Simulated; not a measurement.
# TlCl (Pm-3m): thermal expansion under pressure, part 2 of 4

Wanted: expansion, heat capacity and stiffness of TlCl along isobars.

DFT RPBE, scalar-relativistic, plane waves, PAW.

So far. Step 2 (Probe on a coarse mesh): The start is under 3.5 GPa at this level and looks like an insulator or semiconductor on this mesh. Step 5 (Tight relaxation): The residual pressure is -0.0080 GPa, small enough for phonons.

The database entry behind the starting cell differs from later determinations by our own check (0.1 to 0.3 % short, probably kX units), so it need not match the best structure at ambient conditions.

## Step 7: Relaxation under pressure, pressure 5 GPa

The study at pressure needs a start near its own equilibrium, so the cell is first relaxed to that pressure.

input.yaml reads:

```yaml
crystal:
  lattice:
    - [4.0454034604, 0.0, 0.0]
    - [0.0, 4.0454034604, 0.0]
    - [0.0, 0.0, 4.0454034604]
  atoms:
    - { symbol: Tl, position: [0.0, 0.0, 0.0] }
    - { symbol: Cl, position: [0.5, 0.5, 0.5] }
kpoints:
  mp_grid: { grid: [8, 8, 8] }
hamiltonian:
  xc: rpbe
scf:
  occupations: { method: fixed }
output:
  forces: true
  stress: true
  eigenvalues: true
  write_density: true
  write_potential: true
  elf: true
  volumetric_format: npy
relax:
  adjacent_minimum: "off"
  f_tol: 0.001
  max_steps: 60
  cell: { stress_tol: 0.05, p_target: 5.0 }
```

On the command line:

```console
dft run input.yaml --threads 4 --pin off --max-ram 8192MiB --backend cpu --events-out ev --progress --plain --runs-dir out
```

Numbers of over 12 decimals in the logs are rounded to 6 here.

The program printed:

```text
[...]
Crystal: 2 atoms, lattice volume = 66.204 Å³
Basis set: ecut = 420 eV, 1309 PW (Γ), exchange–correlation on 60×60×60 points (8 copies of the dense FFT grid, shifted against one another)
Bands: 14, of which v1, the nominal top of the filled ones, is band 10 counted from 1 (9 counted from 0)
Symmetry: 48 space group operations
[...]
k-points: 35 of 512
[...]
SCF iter   1: F=—  HF=-12544.425004 eV  |F-HF|=—  |Δ(HF+E_count)|=         —  Δρ=3.59e-3  dr2=1.42e-2  ethr=1.77e-3  ⟨swp⟩=4.1  Hψ=2187  notcnv=0  defer=37
[...]
SCF iter   6: F=-12544.421822 eV  HF=-12544.421822 eV  |F-HF|=3.17e-8  |Δ(HF+E_count)|=   2.83e-6  Δρ=5.14e-6  dr2=2.13e-8  ethr=5.00e-10  ⟨swp⟩=12.0  Hψ=4248  notcnv=0
SCF 1 converged in 6 iterations: F = -12544.421822 eV  dr2 = 2.13e-8
  Residual-converged pass: ⟨swp⟩=1.0  Hψ=630  notcnv=0  max |occ|·‖R‖ = 7.0e-9 eV (tolerance 1.0e-8 eV)  dr2=2.13e-8  dr2_onsite=8.09e-10  max |Δocc| = 0.0e0
[...]
relax step   1: F+E_penalty+E_count = -12544.42182199 eV  Δ(F+E_penalty+E_count) = +0.000e0 eV  max|allowed force component| = 4.930e-31 eV/Å  Δτ_max = 0.0000 Å  P = -0.008 GPa  Ω = 66.204 Å³  (6 SCF iters, dr2 threshold 1.00e-7 eV, accepted)
Crystal: 2 atoms, lattice volume = 58.248 Å³
Basis set: ecut = 420 eV, 1141 PW (Γ), exchange–correlation on 60×60×60 points (8 copies of the dense FFT grid, shifted against one another)
[...]
SCF iter   6: F=-12544.366876 eV  HF=-12544.366876 eV  |F-HF|=3.35e-9  |Δ(HF+E_count)|=   8.57e-7  Δρ=2.94e-6  dr2=7.75e-9  ethr=1.00e-9  ⟨swp⟩=10.0  Hψ=3693  notcnv=0
SCF 2 converged in 6 iterations: F = -12544.366876 eV  dr2 = 7.75e-9
relax step   2: F+E_penalty+E_count = -12544.36687584 eV  Δ(F+E_penalty+E_count) = +5.495e-2 eV  max|allowed force component| = 1.717e-30 eV/Å  Δτ_max = 0.0000 Å  P = +2.583 GPa  Ω = 58.248 Å³  energy of the carried Pulay correction = +1.061e-3 eV  (6 SCF iters, dr2 threshold 2.00e-7 eV, accepted)
Crystal: 2 atoms, lattice volume = 52.394 Å³
Basis set: ecut = 420 eV, 1021 PW (Γ), exchange–correlation on 60×60×60 points (8 copies of the dense FFT grid, shifted against one another)
[...]
SCF iter   6: F=-12544.213239 eV  HF=-12544.213239 eV  |F-HF|=4.46e-9  |Δ(HF+E_count)|=   3.23e-7  Δρ=2.65e-6  dr2=3.66e-9  ethr=1.00e-9  ⟨swp⟩=9.0  Hψ=3519  notcnv=0
SCF 3 converged in 6 iterations: F = -12544.213239 eV  dr2 = 3.66e-9
relax step   3: F+E_penalty+E_count = -12544.21323867 eV  Δ(F+E_penalty+E_count) = +1.536e-1 eV  max|allowed force component| = 2.227e-30 eV/Å  Δτ_max = 0.0000 Å  P = +6.220 GPa  Ω = 52.394 Å³  energy of the carried Pulay correction = +2.011e-3 eV  (6 SCF iters, dr2 threshold 2.00e-7 eV, accepted)
[...]
relax step   4: F+E_penalty+E_count = -12544.27588038 eV  Δ(F+E_penalty+E_count) = -6.264e-2 eV  max|allowed force component| = 5.834e-31 eV/Å  Δτ_max = 0.0000 Å  P = +4.856 GPa  Ω = 54.222 Å³  energy of the carried Pulay correction = +1.696e-3 eV  (5 SCF iters, dr2 threshold 2.00e-7 eV, accepted)
[...]
relax step   5: F+E_penalty+E_count = -12544.26979129 eV  Δ(F+E_penalty+E_count) = +6.089e-3 eV  max|allowed force component| = 1.438e-30 eV/Å  Δτ_max = 0.0000 Å  P = +4.993 GPa  Ω = 54.023 Å³  energy of the carried Pulay correction = +1.729e-3 eV  (4 SCF iters, dr2 threshold 5.20e-8 eV, accepted)
Basis set: ecut = 420 eV, 1021 PW (Γ), exchange–correlation on 54×54×54 points (8 copies of the dense FFT grid, shifted against one another)
[...]
SCF iter   6: F=-12544.268541 eV  HF=-12544.268541 eV  |F-HF|=1.82e-11  |Δ(HF+E_count)|=  1.82e-12  Δρ=1.18e-7  dr2=1.59e-11  ethr=1.00e-12  ⟨swp⟩=7.8  Hψ=2827  notcnv=0
SCF 6 converged in 6 iterations: F = -12544.268541 eV  dr2 = 1.59e-11
relax step   6: F+E_penalty+E_count = -12544.26854141 eV  Δ(F+E_penalty+E_count) = +1.250e-3 eV  max|allowed force component| = 6.738e-31 eV/Å  Δτ_max = 0.0000 Å  P = +4.974 GPa  Ω = 54.023 Å³  stress off target by 2.57e-2 GPa  SCF on the basis re-selected at this cell (its energy is not comparable with the rows above)  (6 SCF iters)
[...]
SCF converged after 6 iterations
Free energy (F): -12544.268541 eV
[...]
Internal energy: -12544.268541 eV  (E = F + TS)
E sigma→0 (E₀):  -12544.268541 eV
Fermi energy:    5.950483 eV
[...]
--- Stress (GPa, compression-positive) ---
        4.974302      -0.000000       0.000000
       -0.000000       4.974302      -0.000000
        0.000000      -0.000000       4.974302
  P = ⅓ Tr σ = 4.9743 GPa (49.743 kbar)
--- Band table (eV; the first three rows and the last of 35) ---
  k-point 0: bands = [... 6 lower, 1.3576, 4.2137, 4.2137, 4.2137, 13.7665, 13.7665, 14.0131, 14.0131]
  k-point 1: bands = [... 6 lower, 1.1778, 4.2771, 4.2771, 4.3767, 12.3477, 13.7957, 13.7957, 13.8561]
  k-point 2: bands = [... 6 lower, 0.7829, 4.4359, 4.4359, 4.8251, 10.5135, 13.2826, 13.2826, 14.1083]
  k-point 34: bands = [... 6 lower, 3.7174, 3.7174, 3.7174, 3.8705, 8.4415, 8.4415, 8.4415, 19.1877]
--- Relaxed structure (5 steps of the walk, 5 accepted, 1 SCFs on fresh bases) ---
[...]
cell:  # Å, volume = 54.0230 Å³
    - [3.780300, 0, 0]
    - [0, 3.780300, 0]
    - [0, 0, 3.780300]
  atoms:
    - { symbol: Tl, position: [0, 0, 0] }
    - { symbol: Cl, position: [0.5, 0.5, 0.5] }
```

It took 3.5 s on 4 threads of Arm Neoverse V2, shared host; peak memory 0.35 GiB; 12 s of CPU time.

Relaxation path:

| step | energy less that of the first step (eV) | largest force component (eV/Å) | pressure (GPa) | volume (Å³) |
| --- | --- | --- | --- | --- |
| 1 | 0.0000 | 0.0000 | -0.01 | 66.20 |
| 2 | 0.0549 | 0.0000 | 2.58 | 58.25 |
| 3 | 0.2086 | 0.0000 | 6.22 | 52.39 |
| 4 | 0.1459 | 0.0000 | 4.86 | 54.22 |
| 5 | 0.1520 | 0.0000 | 4.99 | 54.02 |
| 6* | 0.1533 | 0.0000 | 4.97 | 54.02 |

Relaxation steps marked * repeat the geometry before them on a plane-wave basis chosen anew for their cell, so energy and pressure can jump there.

Forces are held to the 48 operations that the run works with; a distortion that breaks them can't arise in this run.

| conventional cell, symmetrised | before | after | change |
| --- | --- | --- | --- |
| a (Å) | 4.045 | 3.780 | -6.6 % |
| b (Å) | 4.045 | 3.780 | -6.6 % |
| c (Å) | 4.045 | 3.780 | -6.6 % |
| volume (Å³/atom) | 33.10 | 27.01 | -18.4 % |

The relaxed structure:

```cif
data_structure
_symmetry_space_group_name_H-M 'P 1'
_symmetry_Int_Tables_number 1
_cell_length_a 3.7803
_cell_length_b 3.7803
_cell_length_c 3.7803
_cell_angle_alpha 90.000
_cell_angle_beta 90.000
_cell_angle_gamma 90.000
_cell_volume 54.02
loop_
_atom_site_label
_atom_site_type_symbol
_atom_site_fract_x
_atom_site_fract_y
_atom_site_fract_z
_atom_site_occupancy
Tl1 Tl 0.00000 0.00000 0.00000 1
Cl2 Cl 0.50000 0.50000 0.50000 1
```

Numbers from this step:

- pressure: 4.974 GPa
- gap on the k-mesh: 2.112 eV
- volume per atom: 27.01 Å³

ELF in the ac plane at fractional y = 0.000, with atoms of Tl within 0.2 Å of it. It is the smooth field of the valence electrons, not physical close to the nuclei.

Values, 13 rows by 14 columns, each cell a mean:
```
0.02 0.07 0.27 0.43 0.38 0.26 0.08 0.04 0.12 0.30 0.40 0.41 0.21 0.05
0.17 0.26 0.39 0.42 0.34 0.20 0.06 0.03 0.09 0.25 0.36 0.43 0.36 0.23
0.42 0.43 0.42 0.34 0.24 0.11 0.04 0.03 0.05 0.14 0.27 0.37 0.42 0.43
0.39 0.38 0.33 0.24 0.13 0.05 0.03 0.02 0.03 0.07 0.15 0.27 0.35 0.38
0.26 0.23 0.17 0.09 0.05 0.03 0.02 0.02 0.03 0.03 0.05 0.12 0.19 0.24
0.08 0.07 0.05 0.03 0.03 0.02 0.03 0.03 0.03 0.02 0.03 0.04 0.05 0.07
0.05 0.05 0.04 0.03 0.02 0.02 0.03 0.03 0.03 0.02 0.03 0.03 0.04 0.05
0.20 0.18 0.13 0.07 0.04 0.03 0.03 0.03 0.03 0.03 0.04 0.08 0.14 0.18
0.36 0.34 0.29 0.18 0.09 0.04 0.03 0.02 0.03 0.05 0.11 0.22 0.30 0.34
0.43 0.43 0.40 0.32 0.21 0.09 0.03 0.03 0.04 0.12 0.24 0.35 0.41 0.43
0.28 0.35 0.42 0.40 0.31 0.17 0.05 0.03 0.07 0.21 0.33 0.42 0.41 0.33
0.03 0.10 0.30 0.43 0.38 0.25 0.08 0.04 0.12 0.29 0.39 0.42 0.25 0.07
0.15 0.03 0.22 0.43 0.39 0.28 0.09 0.04 0.14 0.32 0.41 0.39 0.15 0.02
```
Columns run along a (3.8 Å), rows up along c (3.8 Å). Atoms in or near the plane, at fractional coordinates: Tl at (0.00, 0.00).

Electrostatic potential energy in the ac plane at fractional y = 0.000, with atoms of Tl within 0.2 Å of it. With pseudopotentials it is smooth inside the atoms' cores, unlike the true potential.

Ten even steps from '0' (-39 eV) to '9' (11 eV), each cell a mean:
```
00047999987200
00268999998510
34689999998754
77899999999887
99999999999999
99999999999999
99999999999999
99999999999999
88899999999988
45789999999865
01378999998621
00047999987300
10037899986200
```
Columns run along a (3.8 Å; values clipped at the 3rd and 97th percentile), rows up along c (3.8 Å). Atoms in or near the plane, at fractional coordinates: Tl at (0.00, 0.00).

Valence density in the ac plane at fractional y = 0.000, with atoms of Tl within 0.2 Å of it. It is the smooth field of the valence electrons, not physical close to the nuclei.

Ten even steps from '_' (0.0 e/Å³) to '@' (8.3 e/Å³), each cell a mean:
```
%%**--..______________..--**
==--::________________..::--
....______________________..
____________________________
____________________________
____________________________
____________________________
____________________________
____________________________
..________________________..
--::..__________________..::
##++--..______________..--++
@@##--..______________::==%%
```
Columns run along a (3.8 Å), rows up along c (3.8 Å). Atoms in or near the plane, at fractional coordinates: Tl at (0.00, 0.00).

(Continued in part 3 of 4.)

[Logs are printed without paths, hosts, clocks, repeated set-up lines and the standing remarks that a program may print on its own settings, such as how far it seeks lower states.]

[Hosts, paths, dates, database ids (printed as entryN), source tags and the programs' standing remarks are cut or masked in the printed files.]

[A step with changed settings may run another functional than the one named; its input shows which.]
